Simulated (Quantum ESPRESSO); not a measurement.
# PtTe2: valence-band photoemission, part 3 of 16

Aim: the valence spectrum of PtTe2 from He I to hard X-rays, and which orbitals make each feature.

From the literature, measured:
- Band energy, type-II Dirac point, binding energy below Fermi level: 0.8 eV (ARPES (earlier work); rounded literature ARPES value quoted in the introduction). Quoted in “Topological Type-II Dirac Fermions Approaching the Fermi Level in a Transition Metal Dichalcogenide NiTe2”, 2018, arxiv:1808.07610.
- Band energy, type-II Dirac point, depth below the Fermi level: 0.8 eV (observed value quoted from earlier work; Rounded literature value quoted in passing; depth is relative to the Fermi level, so it depends on the doping of the cited sample.). Quoted in “Defect-induced helicity dependent terahertz emission in Dirac semimetal PtTe2 thin films”, 2024, pmc:10960839.
- Band energy, new 3D Dirac-like dispersion, seen near kz of D, relative to Fermi level: -1.4 eV (ARPES; flux-grown single crystal; Dirac-like feature marked by arrow in ARPES map; energy belongs to a kz near the bulk Dirac point D). “New three-dimensional dispersion in the type-II Dirac semimetals PtTe2 and PdTe2 revealed through Angle Resolved Photoemission Spectroscopy”, 2024, arxiv:2312.15371.

Quantum ESPRESSO 7.5; DFT, PBE, plane waves, ultrasoft GBRV pseudopotentials, scalar-relativistic (the session's first sound run).

So far. Step 2 (The base run: self-consistent run): The run ends at a pressure of 9.71 GPa, with forces up to 1.2 eV/Å.

The database entry behind the starting cell differs from later determinations by our own check (about 0.4 % short, ideal inner coordinate), so it need not match the best structure at ambient conditions.

## 4. Projected DOS and spectra

projwfc.x splits the states by atom and shell, which the spectra need, since each shell has its own cross section.

Contents of projwfc.in:

```
&projwfc
  prefix = 'pes'
  outdir = './tmp'
  filpdos = 'pes'
  ngauss = 0
  degauss = 0.00735
  DeltaE = 0.05
  Emin = -18.55
  Emax = 23.45
/
```

On the command line:

```console
> OMP_NUM_THREADS=1 mpirun -n 4 projwfc.x -nk 4 -in projwfc.in > projwfc.out
```

The program printed:

```text
[banner, memory and clock lines left out]
Program PROJWFC v.7.5 starts

          URL

     ./tmp/pes.save/

     IMPORTANT: XC functional enforced from input :
     Exchange-correlation= PBE
                           (   1   4   3   4   0   0   0)
     Any further DFT definition will be discarded
     Please, verify this is what you really want

     G-vector sticks info

     negative rho (up, down):  1.701E-01 0.000E+00

     Gaussian broadening (read from input): ngauss,degauss=   0    0.007350

     Calling projwave ....

  Problem Sizes
  natomwfc =           20
  nbnd     =           24
  nkstot   =          131
  npwx     =         2125
  nkb      =           44

     Atomic states used for projection
     (read from pseudopotential files):

     state #   1: atom   1 (Pt ), wfc  1 (l=1 m= 1)
     state #   2: atom   1 (Pt ), wfc  1 (l=1 m= 2)
     state #   3: atom   1 (Pt ), wfc  1 (l=1 m= 3)
     state #   4: atom   1 (Pt ), wfc  2 (l=2 m= 1)
     state #   5: atom   1 (Pt ), wfc  2 (l=2 m= 2)
     state #   6: atom   1 (Pt ), wfc  2 (l=2 m= 3)
     state #   7: atom   1 (Pt ), wfc  2 (l=2 m= 4)
     state #   8: atom   1 (Pt ), wfc  2 (l=2 m= 5)
     state #   9: atom   1 (Pt ), wfc  3 (l=0 m= 1)
     state #  10: atom   1 (Pt ), wfc  4 (l=1 m= 1)
     state #  11: atom   1 (Pt ), wfc  4 (l=1 m= 2)
     state #  12: atom   1 (Pt ), wfc  4 (l=1 m= 3)
     state #  13: atom   2 (Te ), wfc  1 (l=0 m= 1)
     state #  14: atom   2 (Te ), wfc  2 (l=1 m= 1)
     state #  15: atom   2 (Te ), wfc  2 (l=1 m= 2)
     state #  16: atom   2 (Te ), wfc  2 (l=1 m= 3)
     state #  17: atom   3 (Te ), wfc  1 (l=0 m= 1)
     state #  18: atom   3 (Te ), wfc  2 (l=1 m= 1)
     state #  19: atom   3 (Te ), wfc  2 (l=1 m= 2)
     state #  20: atom   3 (Te ), wfc  2 (l=1 m= 3)

 k =   0.0000000000  0.0000000000  0.0000000000
==== e(   1) =   -42.29183 eV ====
     psi = 0.497*[#   2]+0.497*[#   3]+0.002*[#  11]+0.002*[#  12]
    |psi|^2 = 1.000
==== e(   2) =   -42.29183 eV ====
     psi = 0.497*[#   2]+0.497*[#   3]+0.002*[#  11]+0.002*[#  12]
    |psi|^2 = 1.000
==== e(   3) =   -42.16537 eV ====
     psi = 0.998*[#   1]
    |psi|^2 = 1.000
==== e(   4) =    -2.93961 eV ====
     psi = 0.333*[#   9]+0.328*[#  13]+0.328*[#  17]+0.006*[#   4]+0.002*[#  14]
          +0.002*[#  18]
    |psi|^2 = 0.999
==== e(   5) =     0.61813 eV ====
     psi = 0.394*[#  13]+0.394*[#  17]+0.208*[#  10]+0.001*[#   1]
    |psi|^2 = 0.999
==== e(   6) =     4.48603 eV ====
     psi = 0.335*[#  14]+0.335*[#  18]+0.272*[#   4]+0.021*[#  13]+0.021*[#  17]
          +0.014*[#   9]
    |psi|^2 = 0.999
==== e(   7) =     5.27264 eV ====
     psi = 0.284*[#   7]+0.284*[#   8]+0.075*[#   5]+0.075*[#   6]+0.070*[#  15]
          +0.070*[#  16]+0.070*[#  19]+0.070*[#  20]
    |psi|^2 = 0.997
==== e(   8) =     5.27264 eV ====
     psi = 0.284*[#   7]+0.284*[#   8]+0.075*[#   5]+0.075*[#   6]+0.070*[#  15]
          +0.070*[#  16]+0.070*[#  19]+0.070*[#  20]
    |psi|^2 = 0.997
==== e(   9) =     7.37761 eV ====
     psi = 0.391*[#   5]+0.391*[#   6]+0.105*[#   7]+0.105*[#   8]
    |psi|^2 = 0.993
==== e(  10) =     7.37761 eV ====
     psi = 0.391*[#   5]+0.391*[#   6]+0.105*[#   7]+0.105*[#   8]
    |psi|^2 = 0.993
==== e(  11) =     8.67399 eV ====
     psi = 0.688*[#   4]+0.100*[#  14]+0.100*[#  18]+0.080*[#   9]+0.013*[#  13]
          +0.013*[#  17]
    |psi|^2 = 0.994
==== e(  12) =    10.79019 eV ====
     psi = 0.216*[#  15]+0.216*[#  16]+0.216*[#  19]+0.216*[#  20]+0.065*[#  11]
          +0.065*[#  12]
    |psi|^2 = 0.995
==== e(  13) =    10.79019 eV ====
     psi = 0.216*[#  15]+0.216*[#  16]+0.216*[#  19]+0.216*[#  20]+0.065*[#  11]
          +0.065*[#  12]
    |psi|^2 = 0.995
==== e(  14) =    12.54749 eV ====
     psi = 0.176*[#  15]+0.176*[#  16]+0.176*[#  19]+0.176*[#  20]+0.105*[#   7]
          +0.105*[#   8]+0.029*[#   5]+0.029*[#   6]
    |psi|^2 = 0.974
==== e(  15) =    12.54749 eV ====
     psi = 0.176*[#  15]+0.176*[#  16]+0.176*[#  19]+0.176*[#  20]+0.105*[#   7]
          +0.105*[#   8]+0.029*[#   5]+0.029*[#   6]
    |psi|^2 = 0.974
==== e(  16) =    12.73532 eV ====
     psi = 0.455*[#  14]+0.455*[#  18]+0.055*[#  10]+0.003*[#  13]+0.003*[#  17]

    |psi|^2 = 0.971
[...]
psi = 0.577*[#  10]+0.081*[#  13]+0.081*[#  17]+0.042*[#  14]+0.042*[#  18]

[...]
psi = 0.545*[#   9]+0.130*[#  13]+0.130*[#  17]+0.059*[#  14]+0.059*[#  18]
          +0.029*[#   4]
[...]
psi = 0.330*[#  11]+0.330*[#  12]+0.028*[#  15]+0.028*[#  16]+0.028*[#  19]
          +0.028*[#  20]+0.002*[#   2]+0.002*[#   3]
[...]
psi = 0.330*[#  11]+0.330*[#  12]+0.028*[#  15]+0.028*[#  16]+0.028*[#  19]
          +0.028*[#  20]+0.002*[#   2]+0.002*[#   3]
[...]
psi = 0.004*[#   9]+0.002*[#   4]
[...]
psi = 0.081*[#  11]+0.081*[#  12]+0.004*[#  15]+0.004*[#  16]+0.004*[#  19]
          +0.004*[#  20]
[...]
psi = 0.081*[#  11]+0.081*[#  12]+0.004*[#  15]+0.004*[#  16]+0.004*[#  19]
          +0.004*[#  20]
[...]
psi = 0.005*[#   7]+0.005*[#   8]
[...]
k =   0.0000000000  0.0000000000  0.0963756970
[...]
psi = 0.497*[#   2]+0.497*[#   3]+0.002*[#  11]+0.002*[#  12]
[...]
psi = 0.497*[#   2]+0.497*[#   3]+0.002*[#  11]+0.002*[#  12]
[...]
psi = 0.998*[#   1]
[...]
+0.010*[#  18]+0.006*[#   4]
[...]
+0.009*[#   9]+0.002*[#   4]+0.001*[#   1]
[...]
+0.010*[#   9]
[...]
+0.069*[#  16]+0.069*[#  19]+0.069*[#  20]
[...]
+0.069*[#  16]+0.069*[#  19]+0.069*[#  20]
[...]
psi = 0.389*[#   5]+0.389*[#   6]+0.107*[#   7]+0.107*[#   8]
[...]
psi = 0.389*[#   5]+0.389*[#   6]+0.107*[#   7]+0.107*[#   8]
[...]
+0.015*[#  17]+0.001*[#  10]
[...]
+0.055*[#  12]+0.003*[#   7]+0.003*[#   8]
[...]
+0.055*[#  12]+0.003*[#   7]+0.003*[#   8]
[...]
+0.020*[#   9]+0.001*[#   4]
[...]
+0.100*[#   8]+0.030*[#   5]+0.030*[#   6]+0.009*[#  11]+0.009*[#  12]

[...]
+0.100*[#   8]+0.030*[#   5]+0.030*[#   6]+0.009*[#  11]+0.009*[#  12]

[...]
+0.019*[#   9]
[...]
+0.031*[#   4]+0.022*[#  10]
[...]
+0.045*[#  17]+0.021*[#   5]+0.021*[#   6]+0.010*[#   9]
[...]
k =   0.0000000000  0.0962250449  0.1927513940
[...]
psi = 0.998*[#   1]
[...]
+0.002*[#   8]+0.001*[#   1]+0.001*[#  11]+0.001*[#  12]
[...]
+0.012*[#  18]+0.005*[#  11]+0.005*[#  12]+0.001*[#   4]
[...]
k =   0.0000000000  0.0962250449  0.2891270909
[...]
psi = 0.998*[#   1]
[...]
+0.002*[#   7]+0.002*[#   8]+0.001*[#  11]+0.001*[#  12]
[...]
+0.012*[#   4]+0.009*[#  10]+0.003*[#  13]+0.003*[#  17]
[...]
+0.010*[#  18]+0.006*[#  11]+0.006*[#  12]+0.001*[#   4]
[...]
k =   0.0000000000  0.0962250449 -0.3855027879
[...]
psi = 0.998*[#   1]
[...]
k =   0.0000000000  0.1924500897  0.0000000000
[...]
psi = 0.498*[#   2]+0.498*[#   3]
[...]
psi = 0.997*[#   1]
[...]
+0.016*[#   7]+0.016*[#   8]+0.001*[#  14]+0.001*[#  18]
[...]
k =   0.0000000000  0.1924500897  0.0963756970
[...]
psi = 0.497*[#   2]+0.497*[#   3]
[...]
psi = 0.997*[#   1]
[...]
+0.005*[#  14]+0.005*[#  18]+0.001*[#   5]+0.001*[#   6]
[...]
k =   0.0000000000  0.1924500897  0.1927513940
[...]
psi = 0.497*[#   2]+0.497*[#   3]
[...]
psi = 0.997*[#   1]
[...]
+0.005*[#  11]+0.005*[#  12]+0.003*[#   4]+0.001*[#   1]
[...]
+0.002*[#  14]+0.002*[#  18]+0.001*[#   7]+0.001*[#   8]
[...]
k =   0.0000000000  0.1924500897  0.2891270909
[...]
psi = 0.497*[#   2]+0.497*[#   3]
[...]
psi = 0.496*[#   2]+0.496*[#   3]+0.002*[#  11]+0.002*[#  12]
[...]
psi = 0.997*[#   1]
[...]
+0.005*[#  11]+0.005*[#  12]+0.002*[#   4]+0.001*[#   1]
[...]
+0.005*[#  19]+0.005*[#  20]+0.001*[#   7]+0.001*[#   8]
[...]
+0.016*[#  12]+0.012*[#  13]+0.012*[#  17]+0.002*[#   4]
[...]
k =   0.0000000000  0.1924500897 -0.3855027879
[...]
psi = 0.497*[#   2]+0.497*[#   3]
[...]
psi = 0.496*[#   2]+0.496*[#   3]+0.002*[#  11]+0.002*[#  12]
[...]
psi = 0.997*[#   1]
[...]
+0.002*[#  13]+0.002*[#  17]+0.002*[#  14]+0.002*[#  18]
[...]
psi = 0.002*[#   7]+0.002*[#   8]
[...]
k =   0.0000000000  0.2886751346  0.0000000000
[...]
psi = 0.497*[#   2]+0.497*[#   3]
[...]
psi = 0.995*[#   1]
[...]
+0.001*[#  14]+0.001*[#  18]+0.001*[#   7]+0.001*[#   8]
[...]
k =   0.0000000000  0.2886751346  0.0963756970
[...]
psi = 0.497*[#   2]+0.497*[#   3]+0.001*[#  14]+0.001*[#  18]
[...]
psi = 0.996*[#   1]
[...]
+0.020*[#  19]+0.020*[#  20]+0.002*[#   7]+0.002*[#   8]
[...]
k =   0.0000000000  0.2886751346  0.1927513940
[...]
psi = 0.497*[#   2]+0.497*[#   3]+0.001*[#  14]+0.001*[#  18]
[...]
psi = 0.996*[#   1]
[...]
+0.016*[#  19]+0.016*[#  20]+0.002*[#   7]+0.002*[#   8]
[...]
k =   0.0000000000  0.2886751346  0.2891270909
[...]
psi = 0.497*[#   2]+0.497*[#   3]+0.001*[#  14]+0.001*[#  18]
[...]
psi = 0.996*[#   1]
[...]
[... cut ...]
6]+0.061*[#  19]+0.061*[#  20]
[...]
k =  -0.0833333333  0.4330127019 -0.1927513940
[...]
psi = 0.496*[#   2]+0.496*[#   3]+0.002*[#  14]+0.002*[#  18]
[...]
+0.001*[#  16]+0.001*[#  19]+0.001*[#  20]
[...]
+0.001*[#   2]+0.001*[#   3]+0.001*[#   5]+0.001*[#   6]
[...]
+0.001*[#   3]+0.001*[#   7]+0.001*[#   8]
[...]
+0.001*[#  16]+0.001*[#  19]+0.001*[#  20]
[...]
k =  -0.0833333333  0.4330127019 -0.2891270909
[...]
psi = 0.496*[#   2]+0.496*[#   3]+0.002*[#  14]+0.002*[#  18]
[...]
+0.001*[#  16]+0.001*[#  19]+0.001*[#  20]
[...]
+0.001*[#   5]+0.001*[#   6]+0.001*[#   2]+0.001*[#   3]
[...]
+0.005*[#  14]+0.005*[#  18]+0.001*[#   4]
[...]
+0.001*[#  17]
[...]
+0.007*[#  12]
[...]
+0.001*[#   7]+0.001*[#   8]
[...]
+0.004*[#   8]+0.001*[#   4]
[...]
+0.010*[#  20]+0.008*[#   9]
[...]
+0.002*[#   8]+0.001*[#   2]+0.001*[#   3]
[...]
+0.001*[#   9]
[...]
+0.016*[#  18]+0.010*[#   9]
[...]
psi = 0.004*[#  11]+0.004*[#  12]
[...]
+0.001*[#  14]+0.001*[#  18]
[...]
k =  -0.0833333333  0.5292377468 -0.0963756970
[...]
psi = 0.496*[#   2]+0.496*[#   3]+0.002*[#  14]+0.002*[#  18]
[...]
+0.002*[#  20]+0.001*[#  11]+0.001*[#  12]
[...]
+0.001*[#  20]
[...]
+0.002*[#   6]+0.001*[#  14]+0.001*[#  18]
[...]
+0.001*[#  10]
    |psi|^2 = 1.000
==== e(   6) =     4.49576 eV ====
     psi = 0.174*[#   9]+0.130*[#  15]+0.130*[#  16]+0.130*[#  19]+0.130*[#  20]
[...]
+0.004*[#  10]
    |psi|^2 = 0.995
==== e(   7) =     5.88422 eV ====
     psi = 0.281*[#   5]+0.281*[#   6]+0.065*[#  15]+0.065*[#  16]+0.065*[#  19]
[...]
+0.002*[#  17]
    |psi|^2 = 0.998
==== e(   8) =     6.37657 eV ====
     psi = 0.231*[#   4]+0.189*[#   7]+0.189*[#   8]+0.096*[#  14]+0.096*[#  18]
[...]
+0.003*[#  11]+0.003*[#  12]
    |psi|^2 = 0.991
==== e(   9) =     6.74351 eV ====
     psi = 0.145*[#  14]+0.145*[#  18]+0.108*[#   7]+0.108*[#   8]+0.079*[#   9]
[...]
+0.030*[#  10]+0.024*[#  11]+0.024*[#  12]+0.020*[#  13]+0.020*[#  17]
          +0.005*[#   5]+0.005*[#   6]+0.001*[#   2]+0.001*[#   3]
    |psi|^2 = 0.995
==== e(  10) =     7.41299 eV ====
     psi = 0.097*[#   5]+0.097*[#   6]+0.094*[#  15]+0.094*[#  16]+0.094*[#  19]
          +0.094*[#  20]+0.080*[#  14]+0.080*[#  18]+0.049*[#   7]+0.049*[#   8]
          +0.041*[#  11]+0.041*[#  12]+0.028*[#  13]+0.028*[#  17]+0.017*[#  10]
          +0.008*[#   4]+0.003*[#   9]
    |psi|^2 = 0.996
==== e(  11) =     7.72627 eV ====
     psi = 0.272*[#   4]+0.266*[#   7]+0.266*[#   8]+0.068*[#   5]+0.068*[#   6]
          +0.026*[#   9]+0.005*[#  15]+0.005*[#  16]+0.005*[#  19]+0.005*[#  20]
          +0.002*[#  11]+0.002*[#  12]+0.001*[#  14]+0.001*[#  18]+0.001*[#  13]
          +0.001*[#  17]
    |psi|^2 = 0.997
==== e(  12) =     7.90880 eV ====
     psi = 0.303*[#   4]+0.080*[#  15]+0.080*[#  16]+0.080*[#  19]+0.080*[#  20]
          +0.071*[#  10]+0.062*[#   7]+0.062*[#   8]+0.053*[#   5]+0.053*[#   6]
          +0.015*[#  14]+0.015*[#  18]+0.010*[#  13]+0.010*[#  17]+0.009*[#  11]
          +0.009*[#  12]+0.004*[#   9]
    |psi|^2 = 0.997
==== e(  13) =     8.28362 eV ====
     psi = 0.212*[#  14]+0.212*[#  18]+0.105*[#   7]+0.105*[#   8]+0.085*[#   4]
          +0.047*[#  15]+0.047*[#  16]+0.047*[#  19]+0.047*[#  20]+0.027*[#  10]
          +0.021*[#   5
```

Elapsed: 1.6 s, on 4 MPI ranks of Arm Neoverse V1, shared host; 6.4 s of CPU time.

This step gave:

```
zero of energy                                 : Fermi level
share of occupied states in no projected shell : 0.0044 of the occupied states in the window
DOS at the Fermi level                         : 1.135 states/eV/cell
```

The DOS has structure finer than the step of the table below, so its rows give means over 1 eV, whole bins alone (the curve runs from -16.1 to 7.43 eV). Peaks (eV: height): total -12.0: 3.53, -5.8: 4.35, -4.3: 6.5, -3.7: 6.3; Pt 5d -5.7: 2.42, -4.3: 4.84, -3.7: 5.29; Te 5p -6.6: 1.44, -5.9: 1.64, -1.9: 1.82, 1.5: 1.47; Te 5s -12.0: 2.51; Pt 6p -12.0: 0.549, 5.2: 0.616, 6.5: 0.815, 7.0: 0.787.

DOS against E, zero at the Fermi level; means over each step; values in states/eV/cell:

```tsv
E (eV)	total	Pt 5d	Te 5p	Te 5s	Pt 6p	Pt 6s
-15	5.2e-4	0	6.4e-6	3.3e-4	1.4e-5	1.6e-4
-14	0.396	0.00312	0.0218	0.224	0.0645	0.0818
-13	0.926	0.0213	0.0463	0.532	0.238	0.0869
-12	2.35	0.204	0.0536	1.65	0.410	0.0381
-11	0.323	0.0280	0.00569	0.245	0.0434	0.00133
-10	0	0	0	0	0	0
-9	0	0	0	0	0	0
-8	0.0176	0.00321	0.0111	3.2e-4	8.6e-5	0.00279
-7	1.44	0.347	0.816	0.0405	0.0441	0.183
-6	3.45	1.70	1.41	0.0645	0.168	0.0858
-5	2.63	1.42	0.898	0.0993	0.0960	0.100
-4	4.14	3.15	0.684	0.0807	0.102	0.105
-3	2.69	1.27	1.07	0.0815	0.178	0.0758
-2	2.10	0.587	1.21	0.0755	0.181	0.0225
-1	1.19	0.155	0.845	0.0458	0.119	0.0118
0	1.10	0.272	0.648	0.0886	0.0533	0.0192
1	1.83	0.403	1.17	0.0925	0.0754	0.0335
2	1.41	0.270	1.02	0.0351	0.0426	0.0159
3	0.566	0.0201	0.164	0.0214	0.0683	0.196
4	1.43	0.0367	0.378	0.0620	0.270	0.432
5	1.65	0.0219	0.262	0.0996	0.445	0.213
6	1.58	0.0117	0.134	0.0741	0.504	0.0407
```

This run's widths, added to any smearing of the DOS itself: Gaussian 0.2 eV, Lorentzian 0.2 eV plus 0.05 an eV of depth. Intensity against binding energy, zero at the Fermi level; values in % of the maximum within 13 eV:

```tsv
binding energy (eV)	21.2 eV	40.8 eV	60 eV	1486.7 eV	9251.7 eV
-1	1.22	0.981	0.984	1.20	1.38
0	8.28	5.48	5.50	7.86	9.68
1	18.0	9.35	9.34	16.0	20.4
2	36.9	26.2	26.1	34.4	39.9
3	56.6	50.0	50.0	55.1	58.8
4	84.3	85.8	85.8	84.5	83.5
5	57.0	52.8	52.9	56.4	59.3
6	64.4	56.3	56.2	62.3	66.2
7	22.5	16.1	16.1	21.6	26.3
8	4.18	3.37	3.40	4.34	5.36
9	1.75	1.63	1.68	2.29	3.25
10	1.05	1.27	1.39	2.39	4.30
11	0.901	2.43	2.97	7.02	15.2
12	-	6.32	8.00	20.4	45.8
13	-	2.18	2.99	9.37	22.3
14	-	0.874	1.24	4.25	10.4
15	-	0.414	0.514	1.33	2.96
16	-	0.276	0.319	0.676	1.38
```

Maxima picked by a test of local sharpness, so broad peaks and shoulders can be missing; peaks within 0.45 eV of a curve's cut are left out. Valence peaks, by row:

```tsv
photon energy (eV)	binding energy (eV)	height (% of the maximum within 13 eV)	main shell	its share (%)
21.2	5.697	72.52	Pt 5d	77.81
21.2	4.297	100	Pt 5d	88.57
21.2	3.697	94.18	Pt 5d	91.59
21.2	0.197	11.45	Te 5p	49.67
40.8	11.95	6.39	Pt 5d	85.34
40.8	5.697	65.01	Pt 5d	96.34
40.8	4.297	100	Pt 5d	98.28
40.8	3.697	96.92	Pt 5d	98.76
40.8	0.147	7.206	Pt 5d	88.29
60	11.95	8.061	Pt 5d	67.59
60	5.697	64.98	Pt 5d	96.3
60	4.297	100	Pt 5d	98.19
60	3.697	96.9	Pt 5d	98.69
60	0.147	7.236	Pt 5d	87.84
1487	12	20.48	Te 5s	71.09
1487	5.697	70.64	Pt 5d	81.04
1487	4.297	100	Pt 5d	89.83
1487	3.697	94.71	Pt 5d	92.38
1487	0.197	10.75	Pt 5d	53.42
9252	12	45.98	Te 5s	85.18
9252	5.697	74.31	Pt 5d	70.98
9252	4.347	100	Pt 5d	82.26
9252	3.697	93.31	Pt 5d	86.39
9252	0.197	13.45	Te 5p	45.27
```

Shapes are the site's partial DOS without matrix elements, which overweights lines from ligand s bands. Table of intensity, Pt L-beta5 by emission energy less the core level's binding energy, zero at the Fermi level; read off at these points:

```tsv
emission energy less the core level's binding energy (eV)	intensity, Pt L-beta5 (% of the unpolarised maximum)
-16.00	7.59
-15.50	8.37
-15.00	9.27
-14.50	10.3
-14.00	11.5
-13.50	12.8
-13.00	14.3
-12.50	15.9
-12.00	17.5
-11.50	19.4
-11.00	21.5
-10.50	23.9
-10.00	26.9
-9.50	30.7
-9.00	35.4
-8.50	41.2
-8.00	48.1
-7.50	56.2
-7.00	65.2
-6.50	74.5
-6.00	83.4
-5.50	91.1
-5.00	96.8
-4.50	99.7
-4.27	100.0
-4.00	99.4
-3.50	95.8
-3.00	89.4
-2.50	81.1
-2.00	71.8
-1.50	62.6
-1.00	53.9
-0.50	46.0
0.00	39.2
0.50	33.4
1.00	28.6
```

The spectra weight each projected shell by its atomic cross section (Dirac–Hartree–Slater) and angular factor, for linear light with the analyser at 54.7° from the polarisation. Broadening, on top of any smearing of the DOS itself: a Gaussian of 0.2 eV and a Lorentzian of 0.2 eV plus 0.05 times the binding energy (full widths), Fermi edge at 77 K. Curves are cut 10 eV under the photon energy, above any shell that the free atom's threshold puts out of reach, or at the lower edge of the window: 11.2 eV at 21.2 eV, 16.1 eV at 40.8 eV, 16.1 eV at 60 eV, 16.1 eV at 1486.7 eV and 16.1 eV at 9251.7 eV. Dipole terms alone, which is rough above 3 keV; no background, satellites or final-state effects.

Share of each shell in the spectrum's area (%), by photon energy:

```tsv
shell	21.2 eV	40.8 eV	60 eV	1486.7 eV	9251.7 eV
Pt 5d	75.6	95.3	94.2	72.4	55.2
Pt 6s	0.1	0.0	0.1	0.8	2.3
Te 5s	0.0	0.6	1.9	9.7	21.6
Te 5p	23.9	3.8	3.6	16.7	19.7
```

At the Fermi level the DOS is 1.13 states/eV a cell, and on the broadened curves Te 5p holds 57 % of the total there.

(Part 3 of 16 ends here.)

[Logs are printed without paths, hosts, clocks, repeated set-up lines and the standing remarks that a program may print on its own settings, such as how far it seeks lower states.]

[Hosts, paths, dates, database ids (printed as entryN), source tags and the programs' standing remarks are cut or masked in the printed files.]

[Maps of the electrostatic potential energy from the unnamed code leave out the sawtooth potential of an applied field or a dipole correction, so their vacuum need not be flat; work functions include it.]

[Peak lists hold at most the 14 tallest peaks of each spectrum; further lines can be left out.]
